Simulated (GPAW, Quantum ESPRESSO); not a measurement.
# B K ELNES/XANES of Be2B (Fm-3m) from DFT, part 4 of 4

Aim: the B K edge of Be2B (Fm-3m) by two routes, a Lanczos recursion (XSpectra) and a sum over empty bands (GPAW), to see which features are robust.

Quantum ESPRESSO 7.5 and GPAW 26.7.0; core-hole supercells, plane-wave PAW LDA.

So far. Step 10 (The field without a hole (GPAW)): The mesh shows no gap, so the system is treated as a metal and the core electron is put at the Fermi level (neutral cell). Step 11 (Spectrum without a core hole, B atom 1 (GPAW)): Main maxima below 24 eV (height): 0.5 eV (1.14), 6.6 eV (0.74) and 14.6 eV (2.25). 

## Step 13: Spectrum with XCH, B atom 1 (GPAW)

Level of this step: X-ray absorption from dipole matrix elements to empty bands, plane-wave PAW LDA (GPAW).

The holes are 5.7 Å apart. The excited electron is kept in the cell, where it fills the lowest empty states and screens the hole. After the field has converged, empty bands are computed with the density fixed and the dipole matrix elements are summed.

Contents of xas.py:

```python
import numpy as np
from ase import Atoms
from ase.parallel import parprint, paropen
from gpaw import GPAW, PW, FermiDirac, Mixer, MixerDif, setup_paths
from gpaw.test import gen
setup_paths.insert(0, '.')
gen('B', name='fch1s', xcname='LDA', corehole=(1, 0, 1), write_xml=True)
from gpaw.mpi import world
world.barrier()

atoms = Atoms('B6Be12',
    cell=[[2.335, 4.67, 2.335],
     [4.67, -2.335, -2.335],
     [-2.335, 4.67, -2.335]],
    scaled_positions=[[0, 0, 0],
     [0.5, 0.33333333, 0.16666667],
     [0, 0.66666667, 0.33333333],
     [0, 0.33333333, 0.66666667],
     [0.5, 0.66666667, 0.83333333],
     [0.5, 0, 0.5],
     [0.125, 0, 0.625],
     [0.625, 0.33333333, 0.79166667],
     [0.125, 0.66666667, 0.95833333],
     [0.125, 0.33333333, 0.29166667],
     [0.625, 0.66666667, 0.45833333],
     [0.625, 0, 0.125],
     [0.375, 0, 0.875],
     [0.875, 0.33333333, 0.04166667],
     [0.375, 0.66666667, 0.20833333],
     [0.375, 0.33333333, 0.54166667],
     [0.875, 0.66666667, 0.70833333],
     [0.875, 0, 0.375]],
    pbc=True)
atoms.calc = calc = GPAW(legacy_gpaw=True, mode=PW(500), xc='LDA', setups={0: 'fch1s'},
    kpts={'size': (5, 5, 5), 'gamma': True}, occupations=FermiDirac(0.1),
    charge=-1, mixer=Mixer(0.1, 5, 50), maxiter=150,
    convergence={'density': 0.0001}, txt='scf.txt')
energy = atoms.get_potential_energy() + calc.get_reference_energy()
ef = calc.get_fermi_level()
out = dict(energy=energy, fermi=ef, forces=atoms.get_forces().tolist())
parprint(f'all-electron energy {energy:.4f} eV, Fermi level {ef:.4f} eV')
ev = np.array([[calc.get_eigenvalues(k, s) for k in range(len(calc.get_ibz_k_points()))] for s in range(calc.get_number_of_spins())])
out['homo'], out['lumo'], out['counts'] = ev[ev < ef].max(), ev[ev > ef].min(), sorted(set((ev < ef).sum((0, 2)).tolist()))
out['filled'] = (ev[:, 0] < ef).sum(1).tolist()

from ase.units import Ha
from gpaw.xas import dipole_matrix_elements
nb = int(calc.get_number_of_electrons() / 2) + 94
top, nb = nb, nb + 8 + nb // 12
nscf = calc.fixed_density(kpts={'size': (6, 7, 7), 'gamma': True}, nbands=nb,
    convergence={'bands': top, 'eigenstates': 1e-5}, maxiter=60, txt='nscf.txt')
cell = atoms.cell.array
ops = [cell.T @ U.T @ np.linalg.inv(cell.T) for U in nscf.wfs.kd.symmetry.op_scc]
E = np.arange(-6, 34, 0.1)
fwhm = np.interp(E, [4, 25], [0.9, 3.5])
Y, X, zero, highest = 0, 0, 1e9, 1e9
for spin in range(nscf.get_number_of_spins()):
    wfs = nscf.wfs
    A = dipole_matrix_elements(wfs.setups[0])
    eps = np.zeros((wfs.kd.nibzkpts, nb))
    d = np.zeros((3, A.shape[1], wfs.kd.nibzkpts, nb), complex)
    for kpt in wfs.kpt_u:
        if kpt.s == spin and 0 in kpt.P_ani:
            eps[kpt.k] = kpt.eps_n * Ha
            d[:, :, kpt.k] = (kpt.weight * wfs.nspins / 2) ** 0.5 * np.inner(A, kpt.P_ani[0])
    world.sum(eps)
    world.sum(d)
    T = np.einsum('amkn,bmkn->abkn', d, d.conj()).real
    T = sum(np.einsum('ai,ijkn,bj->abkn', R, T, R) for R in ops) / len(ops)
    empty = eps > ef
    zero, highest = min(zero, eps[empty].min()), min(highest, eps[:, top - 1].min())
    lines = [(eps, T, empty)] if spin == 0 else lines + [(eps, T, empty)]
for eps, T, empty in lines:
    f = np.einsum('aakn->akn', T).reshape(3, -1)
    x = eps.ravel() - zero
    w = np.interp(x, E, fwhm) / 2.35482
    g = np.exp(-0.5 * ((E[:, None] - x) / w) ** 2) / (w * (2 * np.pi) ** 0.5)
    Y = Y + (f * empty.ravel()) @ g.T
    X = X + (f * ~empty.ravel()) @ g.T
out.update(E=E.round(2).tolist(), xas=Y.tolist(), xes=X.tolist(), zero=zero, valid=highest - zero, nk=len(eps), nb=nb)
for i in range(0, len(E), 10):
    parprint(f'{E[i]:7.2f}', *(f'{v:10.3e}' for v in Y[:, i]))
import json
with paropen('out.json', 'w') as f:
    json.dump(out, f)
```

On the command line:

```bash
$ OMP_NUM_THREADS=1 mpirun -n 4 gpaw python xas.py
```

Numbers of over 12 decimals in the logs are rounded to 6 here.

The program printed:

```text
Input parameters:
  charge: -1
  convergence: {density: 0.0001}
  kpts: {gamma: True,
         size: (5, 5, 5)}
  maxiter: 150
  mixer: {backend: pulay,
          beta: 0.1,
          method: separate,
          nmaxold: 5,
          weight: 50}
  mode: {ecut: 500.0,
         name: pw}
  occupations: {fixmagmom: False,
                name: fermi-dirac,
                width: 0.1}
  setups: {0: fch1s}

Initialize ...

[... PAW data sets ...]

Reference energy: -8489.093150  # eV

Spin-paired calculation

[... convergence settings ...]
Symmetries present (total): 4
  [... symmetry matrices ...]

125 k-points: 5 x 5 x 5 Monkhorst-Pack grid
39 k-points in the irreducible part of the Brillouin zone
       k-points in crystal coordinates                weights
   0:     0.00000000    0.00000000    0.00000000          1/125
   1:     0.00000000    0.20000000   -0.40000000          2/125
   2:     0.00000000    0.20000000   -0.20000000          4/125
   3:     0.00000000    0.20000000    0.00000000          2/125
   4:     0.00000000    0.40000000   -0.40000000          4/125
   5:     0.00000000    0.40000000   -0.20000000          4/125
   6:     0.00000000    0.40000000    0.00000000          2/125
   7:     0.00000000    0.40000000    0.20000000          2/125
   8:     0.00000000    0.40000000    0.40000000          4/125
   9:     0.20000000   -0.40000000   -0.20000000          2/125
          ...
  38:     0.40000000    0.40000000    0.40000000          4/125

Wave functions: Plane wave expansion
  Cutoff energy: 500.000 eV
  Number of coefficients (min, max): 3859, 3910
  Pulay-stress correction: 0.000000 eV/Ang^3 (de/decut=0.000000)
  Using FFTW library
  Wavefunction extrapolation:
    Improved wavefunction reuse through dual PAW basis

Occupation numbers: Fermi-Dirac:
  width: 0.1000  # eV

Eigensolver
   Davidson(niter=2)

Densities:
  Coarse grid: 30*30*30 grid
  Fine grid: 60*60*60 grid
  Total Charge: 0.000000

Density mixing:
  Method: separate
  Backend: pulay
  Linear mixing parameter: 0.1
  old densities: 5
  Width of damping distribution: 1.1
  Damping of long wavelength oscillations: 50

[... Hamiltonian set-up ...]
Number of atoms: 18
Number of atomic orbitals: 72
Number of bands in calculation: 30
Number of valence electrons: 43
Bands to converge: occupied

... initialized

Initializing position-dependent things.

Density initialized from atomic densities
Creating initial wave functions:
  30 bands from LCAO basis set

                Be
               Be    Be
             B
           Be   BB    Be
         Be    Be    Be
          B       B
           B Be    Be
               Be
                B

Atomic positions and initial magnetic moments

Positions:
   0 B      0.000000    0.000000    0.000000    ( 0.0000,  0.0000,  0.0000)
   1 B      2.335000    2.335000    0.000000    ( 0.0000,  0.0000,  0.0000)
   2 B      2.335000   -0.000000   -2.335000    ( 0.0000,  0.0000,  0.0000)
   3 B     -0.000000    2.335000   -2.335000    ( 0.0000,  0.0000,  0.0000)
   4 B      2.335000    4.670000   -2.335000    ( 0.0000,  0.0000,  0.0000)
   5 B      0.000000    4.670000    0.000000    ( 0.0000,  0.0000,  0.0000)
   6 Be    -1.167500    3.502500   -1.167500    ( 0.0000,  0.0000,  0.0000)
[...]
15 Be     1.167500    3.502500   -1.167500    ( 0.0000,  0.0000,  0.0000)
  16 Be     3.502500    5.837500   -1.167500    ( 0.0000,  0.0000,  0.0000)
  17 Be     1.167500    5.837500    1.167500    ( 0.0000,  0.0000,  0.0000)

Unit cell:
           periodic     x           y           z      points  spacing
  1. axis:    yes    2.335000    4.670000    2.335000    30     0.1797
  2. axis:    yes    4.670000   -2.335000   -2.335000    30     0.1651
  3. axis:    yes   -2.335000    4.670000   -2.335000    30     0.1579

  Lengths:   5.719559   5.719559   5.719559
  Angles:  120.000000  70.528779  99.594068

Effective grid spacing dv^(1/3) = 0.1782

iter:   1  -117.966212
iter:   2  -113.023336   -1.19  -0.76
iter:   3  -109.573352   -0.83  -0.86
iter:   4  -109.633124   -1.63  -1.12
iter:   5  -109.381582   -2.15  -1.22
iter:   6  -109.290033   -1.96  -1.39
iter:   7  -109.299577   -2.96  -1.78
iter:   8  -109.293357c  -2.57  -2.02
iter:   9  -109.286245c  -3.59  -2.38
iter:  10  -109.286122c  -4.87  -2.81
iter:  11  -109.286062c  -5.39  -2.90
iter:  12  -109.286073c  -5.82  -3.11
iter:  13  -109.286081c  -5.80  -3.41
iter:  14  -109.286072c  -6.25  -3.57
iter:  15  -109.286071c  -7.07  -3.75
iter:  16  -109.286066c  -7.07  -3.84
iter:  17  -109.286069c  -6.64  -4.10c
iter:  18  -109.286068c  -7.56c -4.21c

Converged after 18 iterations.

Dipole moment: (-0.000000, 0.000000, 0.000000) |e|*Ang

Energy contributions relative to reference atoms: (reference = -8489.093150)

Kinetic:        +57.974848
Potential:      -44.211731
External:        +0.000000
XC:            -122.326575
Entropy (-ST):   -0.146874
Local:           -0.649173
SIC:             +0.000000
--------------------------
Free energy:   -109.359505
Extrapolated:  -109.286068

Showing only first 2 kpts
 Kpt  Band  Eigenvalues  Occupancy
  0    19      5.77090    0.16414
  0    20      5.78328    0.14642
  0    21      7.78492    0.00000
  0    22      7.82770    0.00000

  1    19      4.35844    1.99998
  1    20      4.43166    1.99997
  1    21      4.71143    1.99944
[...]
Fermi level: 5.52945

No gap
No difference between direct/indirect transitions

Forces in eV/Ang:
  0 B     0.00000    0.00000    0.00000
  1 B     0.01449    0.00000   -0.01449
  2 B     0.02501    0.00000   -0.02501
  3 B    -0.02501    0.00000    0.02501
  4 B    -0.01449    0.00000    0.01449
  5 B     0.00000    0.00000   -0.00000
  6 Be   -0.29558    0.17231   -0.29558
[...]
15 Be   -0.03203   -0.05859   -0.03399
 16 Be    0.30053    0.27264   -0.21239
 17 Be    0.29558   -0.17231    0.29558
Scalar-relativistic atomic LDA calculation for B (Boron, Z=5)
Core hole in 1s state (1s occupation: 1.0)
300 radial gridpoints.
|------------------------------------------------|
|------------------------------------------------|
[... the atom generator's iteration count ...]

Energy contributions:
-------------------------
Kinetic:      +16.693400
XC:            -2.260601
Potential:    -31.255183
-------------------------
Total:        -16.822384

state      eigenvalue         ekin         rmax
-----------------------------------------------
1s^1.0 :    -8.526766    11.791826        0.204
2s^2.0 :    -0.864526     1.675176        1.279
2p^1.0 :    -0.653666     1.551222        1.105
-----------------------------------------------
(units: Bohr and Hartree)

Generating PAW setup
Kinetic energy of the core from tauc = 11.795725
Cutoffs:
rc(s)=1.200
rc(p)=1.200
rc(d)=1.200
rc(vbar)=1.080
rc(comp)=1.200
rc(nct)=1.200

Kinetic energy of the core states: 11.791826
Charge: 1.0
Core electrons: 1.0
Valence electrons: 3.0
Pseudo-core charge: 0.037612
Shape function alpha=6.944
Pseudo-electron charge 3.041132
state    eigenvalue         norm
--------------------------------
2s(2) :    -0.864526     1.030522
*s    :     0.135474
2p(1) :    -0.653666     0.942475
*p    :     0.346334
*d    :     0.000000
--------------------------------

Diagonalizing with gridspacing h=0.050

state   all-electron     PAW
-------------------------------
2s:      -0.864526    -0.865247
2p:      -0.653666    -0.654690
*d:                   -0.075592
*f:                   -0.015154
-------------------------------
all-electron energy -8598.3792 eV, Fermi level 5.5294 eV
[...]
31.00  2.157e-04  2.164e-04  2.157e-04
  32.00  2.743e-04  2.732e-04  2.743e-04
  33.00  3.063e-04  3.041e-04  3.063e-04
```

The B K spectrum, B atom 1, excited-electron core hole (neutral cell) (energy from the lowest empty level; intensity scaled to a mean of 1 over the first 20 eV):

```csv
E (eV),intensity
-2.00,0.00
-1.25,0.00
-0.50,0.12
0.25,0.81
1.00,0.62
1.75,0.42
2.50,0.09
3.25,0.01
4.00,0.10
4.75,0.54
5.50,1.13
6.25,1.17
7.00,1.01
7.75,1.21
8.50,1.53
9.25,1.87
10.00,2.00
10.75,1.88
11.50,1.83
12.25,1.84
13.00,1.73
13.75,1.51
14.50,1.26
15.25,0.98
16.00,0.73
16.75,0.58
17.50,0.52
18.25,0.49
19.00,0.49
19.75,0.45
20.50,0.37
21.25,0.31
22.00,0.33
22.75,0.41
23.50,0.51
24.25,0.57
25.00,0.58
25.75,0.55
26.50,0.49
27.25,0.42
28.00,0.36
28.75,0.32
29.50,0.32
30.25,0.36
```

Main maxima below 24 eV (height): 0.4 eV (0.85), 5.9 eV (1.23) and 9.9 eV (2.00). 

The total-energy difference is 189.08 eV. With the free-atom term of -5.56 eV for this edge, the photon energy is 183.52 eV.

## Step 14: The two programs side by side

The line shapes differ (Lorentzian half width 0.4 eV up to 4 eV, rising linearly to 1.75 eV at 25 eV (not a setting of the program: the run's 0.4 eV curve was folded afterwards with a further Lorentzian above 4 eV), against Gaussian full width 0.9 eV up to 4 eV, rising linearly to 3.5 eV at 25 eV), so both get a further Gaussian of 1.5 eV full width before they are compared; the Lorentzian tails remain.

```csv
E (eV),XSpectra,GPAW
-2.00,0.07,0.00
-1.25,0.14,0.05
-0.50,0.30,0.27
0.25,0.50,0.56
1.00,0.54,0.59
1.75,0.43,0.39
2.50,0.30,0.17
3.25,0.26,0.08
4.00,0.40,0.22
4.75,0.68,0.58
5.50,0.98,0.97
6.25,1.11,1.11
7.00,1.17,1.11
7.75,1.31,1.26
8.50,1.50,1.53
9.25,1.68,1.80
10.00,1.77,1.92
10.75,1.75,1.89
11.50,1.70,1.84
12.25,1.65,1.80
13.00,1.54,1.69
13.75,1.38,1.50
14.50,1.20,1.25
15.25,1.01,0.99
16.00,0.84,0.76
16.75,0.72,0.61
17.50,0.63,0.53
18.25,0.58,0.50
19.00,0.56,0.48
19.75,0.52,0.44
20.50,0.46,0.38
21.25,0.43,0.34
22.00,0.44,0.35
22.75,0.48,0.42
23.50,0.52,0.50
24.25,0.54,0.56
25.00,0.54,0.57
25.75,0.52,0.54
26.50,0.49,0.48
27.25,0.45,0.42
28.00,0.43,0.36
28.75,0.42,0.33
29.50,0.42,0.33
30.25,0.45,0.34
```

```csv
,XSpectra,GPAW
k mesh of the spectrum,6×6×6,6×7×7
cutoff (eV),776,500
"highest intensity below 16 eV after the common broadening, eV (height)",10.2 (1.77),10.2 (1.92)
"zero, corrected photon energy (eV)",183.5,183.5
"core time, hole field and spectrum",31 min,-
```

## Step 15: What the core hole does

XSpectra's curves. Both curves are counted from their own zero, so only the shift of weight within the empty states shows.

```csv
E (eV),no hole,XCH
-2.0,0.05,0.04
-1.0,0.11,0.10
0.0,0.58,0.47
1.0,0.75,0.53
2.0,0.44,0.33
3.0,0.16,0.14
4.0,0.14,0.23
5.0,0.33,0.71
6.0,0.55,1.14
7.0,0.67,0.97
8.0,0.62,1.30
9.0,0.83,1.63
10.0,1.02,1.98
11.0,1.23,1.66
12.0,1.38,1.86
13.0,1.49,1.73
14.0,2.21,1.42
15.0,2.27,1.21
16.0,1.77,0.63
17.0,1.31,0.76
18.0,0.81,0.38
19.0,0.73,0.70
20.0,1.19,0.47
21.0,0.40,0.24
22.0,0.38,0.29
23.0,0.52,0.53
24.0,0.82,0.72
25.0,0.93,0.69
26.0,0.93,0.56
27.0,0.66,0.48
28.0,0.51,0.35
29.0,0.40,0.30
30.0,0.36,0.37
31.0,0.43,0.45
32.0,0.65,0.70
```

With each curve scaled to its own mean, the area from −2 to 6 eV with the hole is 3.1 against 2.8, and the centre of weight from −1 to 20 eV moves by -1.4 eV; the shape changes all the same, by 50 % r.m.s.

## Step 16: Summary of results

```json
{
 "absorber and edge": "B K, atom 1 of the ground-state input (counted from 1)",
 "surroundings": "8 Be at 2.02 Å (cubic, site symmetry m-3m)",
 "highest intensity below 16 eV (XSpectra, narrow line)": "9.9 eV above the zero, height 2.00",
 "photon energy of the zero, with the added terms": "183.5 eV (raw 189.1 eV; LDA puts this hole about 2 eV below PBE, itself good to a few eV)"
}
```

In words: The two programs agree closely: 9 % r.m.s. remains over the first 14 eV after a relative shift of 0.2 eV, and their photon-energy zeros differ by 0.0 eV. In XSpectra the B K edge of atom 1, with 8 Be at 2.02 Å (cubic, site symmetry m-3m), has its highest intensity of the first 16 eV at 9.9 eV above the zero, near 193 eV in photon energy (LDA puts this hole about 2 eV below PBE, itself good to a few eV), 2.0 times the mean level of the first 20 eV (Lorentzian half width 0.4 eV). In XSpectra: With each curve scaled to its own mean, the area from −2 to 6 eV with the hole is 3.1 against 2.8, and the centre of weight from −1 to 20 eV moves by -1.4 eV; the shape changes all the same, by 50 % r.m.s. In GPAW: With each curve scaled to its own mean, the area from −2 to 6 eV with the hole is 3.0 against 2.9, and the centre of weight from −1 to 20 eV moves by -1.3 eV; the shape changes all the same, by 50 % r.m.s. 3 further runs of this session are left out of this account as redundant. The holes are only 5.7 Å apart, so the shape is probably not converged with cell size; no larger cell was run here. The structure is a published determination, not relaxed.

[Banner, clock and machine lines of the logs are left out without a mark of their own.]

[Logs are printed without paths, hosts, clocks, repeated set-up lines and the standing remarks that a program may print on its own settings, such as how far it seeks lower states.]

[Hosts, paths, dates, database ids (printed as entryN), source tags and the programs' standing remarks are cut or masked in the printed files.]

[Lists of maxima count a maximum above −3 eV only where it reaches 4 % of the highest in the window and stands out from its surroundings by 2 % of it (1.5 % where it reaches 55 %); shoulders and weaker maxima are passed over, and of the rest the first, up to two pre-edge ones and the few strongest are named.]
